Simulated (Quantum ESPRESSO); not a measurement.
# Mg (Magnesium): functionals and potentials for phonons

How much do the vibrations of Mg (Magnesium) move from one level of theory to another?

Main program and level: Quantum ESPRESSO 7.5; DFT LDA, scalar-relativistic, plane waves, PseudoDojo norm-conserving pseudopotentials.

**1. The starting structure**

Symmetry: P6_3/mmc, No. 194, hexagonal system. The conventional cell has a = 3.209 Å, b = 3.209 Å, c = 5.210 Å, α = 90.00°, β = 90.00°, γ = 120.00°. Mg has 12 Mg at 3.20 to 3.21 Å nearest.

**2. A probe with smearing**

Before anything dear is run, a loose run with smearing shows whether this is a metal and how far the cell is from rest.

probe.in reads:

```
&control
   calculation = 'scf'
   prefix = 'x'
   outdir = './tmp'
   pseudo_dir = './pseudo'
   tprnfor = .true.
   tstress = .true.
   verbosity = 'high'
/
&system
   ibrav = 4
   celldm(1) = 6.06469805
   celldm(3) = 1.62350045
   nat = 2
   ntyp = 1
   ecutwfc = 84.0
   occupations = 'smearing'
   smearing = 'gaussian'
   degauss = 0.01
/
&electrons
   conv_thr = 1.0d-07
   mixing_beta = 0.7
   electron_maxstep = 100
/
ATOMIC_SPECIES
 Mg     24.3050  Mg.upf
ATOMIC_POSITIONS crystal
 Mg     0.333333333   0.666666667   0.250000000
 Mg     0.666666667   0.333333333   0.750000000
K_POINTS automatic
 6 6 4 0 0 0
```

Started as:

```console
$ OMP_NUM_THREADS=1 mpirun -n 4 pw.x -nk 4 -in probe.in > probe.out
```

Log:

```text
[banners, grids, parts of the stress and lines that vanish by symmetry left out]
Program PWSCF v.7.5
     bravais-lattice index     =            4
     lattice parameter (alat)  =       6.0647  a.u.
[...]
kinetic-energy cutoff     =      84.0000  Ry
     charge density cutoff     =     336.0000  Ry
     scf convergence threshold =      1.0E-07
[...]
Exchange-correlation= SLA  PW   NOGX NOGC
                           (   1   4   0   0   0   0   0)
[...]
24 Sym. Ops., with inversion, found (12 have fractional translation)
[...]
(     0          1          0      )
                  (     0          0          1      )
[...]
(  0.0000000  1.0000000  0.0000000 )
                  (  0.0000000  0.0000000  1.0000000 )
[...]
(     0         -1          0      )       (  0.0000000 )
[...]
(  0.0000000  0.0000000  1.0000000 )
[...]
(    -1          0          0      )
                  (     0          0          1      )
[...]
( -0.8660254 -0.5000000  0.0000000 )
                  (  0.0000000  0.0000000  1.0000000 )
[...]
number of k points=    21  Gaussian smearing, width (Ry)=  0.0100
[...]
End of self-consistent calculation
[...]
the Fermi energy is     5.2095 ev
!    total energy              =    -237.11186073 Ry
[...]
convergence has been achieved in   4 iterations
[...]
atom    1 type  1   force =     0.00000000    0.00000000    0.00000000
     atom    2 type  1   force =     0.00000000    0.00000000    0.00000000
[...]
Total force =     0.000000     Total SCF correction =     0.000000
[...]
total   stress  (Ry/bohr**3)                   (kbar)     P=      -24.00
[...]
XML data file, charge density, pseudopotentials, collected wavefunctions

   JOB DONE.
```

Elapsed: 3.6 s, on 4 MPI ranks of Intel Xeon at 2.70GHz, shared host; 13 s of CPU time.

Numbers from this step:

* volume per atom: 23.24 Å³
* pressure: -2.4 GPa
* gap on the k-mesh: 0 eV

No gap opens on this mesh, so smearing is kept; the start stands at -2.4 GPa.

**3. Relaxation**

The relaxation runs at a cutoff a fifth above that of the response, since stress converges more slowly with the basis than frequencies do. Forces and stress are brought to rest with tight thresholds.

relax.in reads:

```
&control
   calculation = 'vc-relax'
   prefix = 'x'
   outdir = './tmp'
   pseudo_dir = './pseudo'
   tprnfor = .true.
   tstress = .true.
   forc_conv_thr = 2.0d-05
   etot_conv_thr = 1.0d-07
   nstep = 40
/
&system
   ibrav = 4
   celldm(1) = 6.06469805
   celldm(3) = 1.62350045
   nat = 2
   ntyp = 1
   ecutwfc = 101
   occupations = 'smearing'
   smearing = 'mv'
   degauss = 0.02
/
&electrons
   conv_thr = 1.0d-11
   mixing_beta = 0.7
   electron_maxstep = 100
/
&ions
/
&cell
   press_conv_thr = 0.2
/
ATOMIC_SPECIES
 Mg     24.3050  Mg.upf
ATOMIC_POSITIONS crystal
 Mg     0.333333333   0.666666667   0.250000000
 Mg     0.666666667   0.333333333   0.750000000
K_POINTS automatic
 15 15 8 0 0 0
```

Started as:

```console
$ OMP_NUM_THREADS=1 mpirun -n 4 pw.x -nk 4 -in relax.in > relax.out
```

Log:

```text
[banners, grids, parts of the stress and lines that vanish by symmetry left out]
[banner, memory and clock lines left out]
Program PWSCF v.7.5

[...]
kinetic-energy cutoff     =     101.0000  Ry
     charge density cutoff     =     404.0000  Ry
     scf convergence threshold =      1.0E-11
[...]
energy convergence thresh.=      1.0E-07
     force convergence thresh. =      2.0E-05
     press convergence thresh. =      2.0E-01
     Exchange-correlation= SLA  PW   NOGX NOGC
                           (   1   4   0   0   0   0   0)
[...]
24 Sym. Ops., with inversion, found (12 have fractional translation)
[...]
number of k points=   135  Marzari-Vanderbilt smearing, width (Ry)=  0.0200
[...]
End of self-consistent calculation
[...]
the Fermi energy is     5.3282 ev
!    total energy              =    -237.11638012 Ry
[...]
convergence has been achieved in   7 iterations
[...]
atom    1 type  1   force =     0.00000000    0.00000000    0.00000000
     atom    2 type  1   force =     0.00000000    0.00000000    0.00000000
     Total force =     0.000000     Total SCF correction =     0.000000
[...]
total   stress  (Ry/bohr**3)                   (kbar)     P=      -23.91
[...]
number of bfgs steps    =   0
[...]
CELL_PARAMETERS (alat=  6.06469805)
[...]
ATOMIC_POSITIONS (crystal)
Mg               0.3333333330        0.6666666670        0.2500000000
Mg               0.6666666670        0.3333333330        0.7500000000
[...]
New effective cutoffs (rho, wfc):  406.72  101.96
[...]
End of self-consistent calculation
[...]
the Fermi energy is     5.4258 ev
!    total energy              =    -237.11696143 Ry
[...]
convergence has been achieved in   4 iterations
[...]
atom    1 type  1   force =     0.00000000    0.00000000   -0.00000000
     atom    2 type  1   force =    -0.00000000   -0.00000000    0.00000000
     Total force =     0.000000     Total SCF correction =     0.000000
[...]
total   stress  (Ry/bohr**3)                   (kbar)     P=      -20.21
[...]
number of bfgs steps    =   1
[...]
WARNING: bfgs curvature condition failed, Theta= 0.952
[...]
CELL_PARAMETERS (alat=  6.06469805)
[...]
ATOMIC_POSITIONS (crystal)
Mg               0.3333333330        0.6666666670        0.2500000000
Mg               0.6666666670        0.3333333330        0.7500000000
[...]
New effective cutoffs (rho, wfc):  411.88  103.44
[...]
End of self-consistent calculation
[...]
the Fermi energy is     5.5716 ev
!    total energy              =    -237.11762933 Ry
[...]
convergence has been achieved in   6 iterations
[...]
atom    1 type  1   force =     0.00000000    0.00000000    0.00000000
     atom    2 type  1   force =     0.00000000    0.00000000    0.00000000
     Total force =     0.000000     Total SCF correction =     0.000000
[...]
total   stress  (Ry/bohr**3)                   (kbar)     P=      -14.40
[...]
number of bfgs steps    =   2
[...]
CELL_PARAMETERS (alat=  6.06469805)
[...]
ATOMIC_POSITIONS (crystal)
[...]
New effective cutoffs (rho, wfc):  420.77  105.73
[...]
End of self-consistent calculation
[...]
the Fermi energy is     5.8986 ev
!    total energy              =    -237.11827425 Ry
[...]
convergence has been achieved in   4 iterations
[...]
atom    1 type  1   force =     0.00000000    0.00000000    0.00000000
     atom    2 type  1   force =     0.00000000    0.00000000    0.00000000
     Total force =     0.000000     Total SCF correction =     0.000000
[...]
total   stress  (Ry/bohr**3)                   (kbar)     P=       -0.02
[...]
number of bfgs steps    =   7
[...]
the Fermi energy is     5.8971 ev
!    total energy              =    -237.11827705 Ry
[...]
convergence has been achieved in   4 iterations
[...]
atom    1 type  1   force =    -0.00000000    0.00000000   -0.00000000
     atom    2 type  1   force =     0.00000000   -0.00000000    0.00000000
     Total force =     0.000000     Total SCF correction =     0.000000
[...]
total   stress  (Ry/bohr**3)                   (kbar)     P=       -0.06
[...]
number of bfgs steps    =   8
[...]
New effective cutoffs (rho, wfc):  428.69  107.85
[...]
the Fermi energy is     5.8978 ev
!    total energy              =    -237.11827716 Ry
[...]
convergence has been achieved in   4 iterations
[...]
atom    1 type  1   force =     0.00000000   -0.00000000    0.00000000
     atom    2 type  1   force =    -0.00000000    0.00000000   -0.00000000
     Total force =     0.000000     Total SCF correction =     0.000000
[...]
total   stress  (Ry/bohr**3)                   (kbar)     P=       -0.02
[...]
number of bfgs steps    =   9
[...]
small trust_radius: resetting bfgs history
[...]
CELL_PARAMETERS (alat=  6.06469805)
[...]
ATOMIC_POSITIONS (crystal)
[...]
New effective cutoffs (rho, wfc):  428.69  107.85
[...]
End of self-consistent calculation
[...]
the Fermi energy is     5.8979 ev
!    total energy              =    -237.11827716 Ry
[...]
convergence has been achieved in   2 iterations
[...]
atom    1 type  1   force =    -0.00000000    0.00000000   -0.00000000
     atom    2 type  1   force =     0.00000000   -0.00000000    0.00000000
     Total force =     0.000000     Total SCF correction =     0.000000
[...]
total   stress  (Ry/bohr**3)                   (kbar)     P=       -0.02
[...]
bfgs converged in  11 scf cycles and  10 bfgs steps
[...]
End of BFGS Geometry Optimization
     Final enthalpy           =    -237.1182771626 Ry
     File ./tmp/x.bfgs deleted, as requested
[...]
CELL_PARAMETERS (alat=  6.06469805)
[...]
ATOMIC_POSITIONS (crystal)
Mg               0.3333333330        0.6666666670        0.2500000000
Mg               0.6666666670        0.3333333330        0.7500000000
[...]
Final scf calculation at the relaxed structure.
[...]
kinetic-energy cutoff     =     101.0000  Ry
     charge density cutoff     =     404.0000  Ry
     scf convergence threshold =      1.0E-13
[...]
press convergence thresh. =      2.0E-01
     Exchange-correlation= SLA  PW   NOGX NOGC
                           (   1   4   0   0   0   0   0)
[...]
24 Sym. Ops., with inversion, found (12 have fractional translation)
[...]
number of k points=   135  Marzari-Vanderbilt smearing, width (Ry)=  0.0200
[...]
c_bands:  1 eigenvalues not converged
     c_bands:  1 eigenvalues not converged
[...]
End of self-consistent calculation
[...]
the Fermi energy is     5.8979 ev
!    total energy              =    -237.11827173 Ry
[...]
convergence has been achieved in   9 iterations
[...]
atom    1 type  1   force =    -0.00000000    0.00000000   -0.00000000
     atom    2 type  1   force =     0.00000000   -0.00000000    0.00000000
     Total force =     0.000000     Total SCF correction =     0.000000
[...]
total   stress  (Ry/bohr**3)                   (kbar)     P=       -0.06
[...]
XML data file, charge density, pseudopotentials, collected wavefunctions
```

Elapsed: 3.1 min, on 4 MPI ranks.

Relaxation path:

```
step  energy less that of the first step (eV)  largest force (eV/Å)  pressure (GPa)  volume (Å³)
   1                                   0.0000                0.0000           -2.39        46.47
   2                                  -0.0079                0.0000           -2.02        45.91
   3                                  -0.0170                0.0000           -1.44        45.09
   4                                  -0.0245                0.0000           -0.50        43.92
   5                                  -0.0256                0.0000            0.07        43.27
   6                                  -0.0256                0.0000            0.04        43.30
   7                                  -0.0257                0.0000            0.01        43.33
   8                                  -0.0258                0.0000            0.00        43.35
   9                                  -0.0258                0.0000           -0.01        43.35
  10                                  -0.0258                0.0000            0.00        43.35
  11                                  -0.0258                0.0000            0.00        43.35
  12                                  -0.0257                0.0000           -0.01        43.35
```

```
conventional cell, symmetrised  before  after  change
                         a (Å)   3.209  3.151  -1.8 %
                         b (Å)   3.209  3.151  -1.8 %
                         c (Å)   5.210  5.041  -3.3 %
              volume (Å³/atom)   23.24  21.67  -6.7 %
```

The relaxed structure:

```
Mg
1.0
     3.15116    0.00000    0.00000
    -1.57558    2.72898    0.00000
     0.00000    0.00000    5.04073
Mg
2
Direct
  0.33333 0.66667 0.25000
  0.66667 0.33333 0.75000
```

The last row of the table of steps is pw.x's closing run on a basis chosen anew for the final cell, so its energy can jump.

Read from the output:

```yaml
volume_per_atom: 21.67 Å³
pressure: -0.006000 GPa
```

The volume changes by -6.7 % from the cell with which this run began.

**4. Self-consistent run for the response**

The response is built on this ground state, so it is converged far tighter than an energy would need. Smearing stays on, as the first look found no gap above 0.3 eV.

scf.in reads:

```
&control
   calculation = 'scf'
   prefix = 'x'
   outdir = './tmp'
   pseudo_dir = './pseudo'
   tprnfor = .true.
   tstress = .true.
/
&system
   ibrav = 4
   celldm(1) = 5.95482501
   celldm(3) = 1.59964497
   nat = 2
   ntyp = 1
   ecutwfc = 84.0
   occupations = 'smearing'
   smearing = 'mv'
   degauss = 0.02
/
&electrons
   conv_thr = 1.0d-12
   mixing_beta = 0.7
   electron_maxstep = 100
/
ATOMIC_SPECIES
 Mg     24.3050  Mg.upf
ATOMIC_POSITIONS crystal
 Mg     0.333333333   0.666666667   0.250000000
 Mg     0.666666667   0.333333333   0.750000000
K_POINTS automatic
 16 16 8 0 0 0
```

Started as:

```console
$ OMP_NUM_THREADS=1 mpirun -n 4 pw.x -nk 4 -in scf.in > scf.out
```

Log:

```text
[banners, grids, parts of the stress and lines that vanish by symmetry left out]
[banner, memory and clock lines left out]
Program PWSCF v.7.5

[...]
kinetic-energy cutoff     =      84.0000  Ry
     charge density cutoff     =     336.0000  Ry
     scf convergence threshold =      1.0E-12
[...]
Exchange-correlation= SLA  PW   NOGX NOGC
                           (   1   4   0   0   0   0   0)
[...]
24 Sym. Ops., with inversion, found (12 have fractional translation)
[...]
number of k points=   150  Marzari-Vanderbilt smearing, width (Ry)=  0.0200
[...]
End of self-consistent calculation
[...]
the Fermi energy is     5.9159 ev
!    total energy              =    -237.11786740 Ry
[...]
convergence has been achieved in   8 iterations
[...]
atom    1 type  1   force =     0.00000000   -0.00000000    0.00000000
     atom    2 type  1   force =     0.00000000    0.00000000    0.00000000
     Total force =     0.000000     Total SCF correction =     0.000000
[...]
total   stress  (Ry/bohr**3)                   (kbar)     P=       -0.08
[...]
XML data file, charge density, pseudopotentials, collected wavefunctions
```

Wall time 21 s (4 MPI ranks).

This step gave:

```yaml
pressure: -0.008667 GPa
```

The cell stands at -0.0087 GPa, close enough for phonons.

(Part 1 of 3 ends here.)

[Host names and launcher messages were left out of these logs when they were recorded.]

[Logs are printed without paths, hosts, clocks, repeated set-up lines and the standing remarks that a program may print on its own settings, such as how far it seeks lower states.]

[Hosts, paths, dates, database ids (printed as entryN), source tags and the programs' standing remarks are cut or masked in the printed files.]
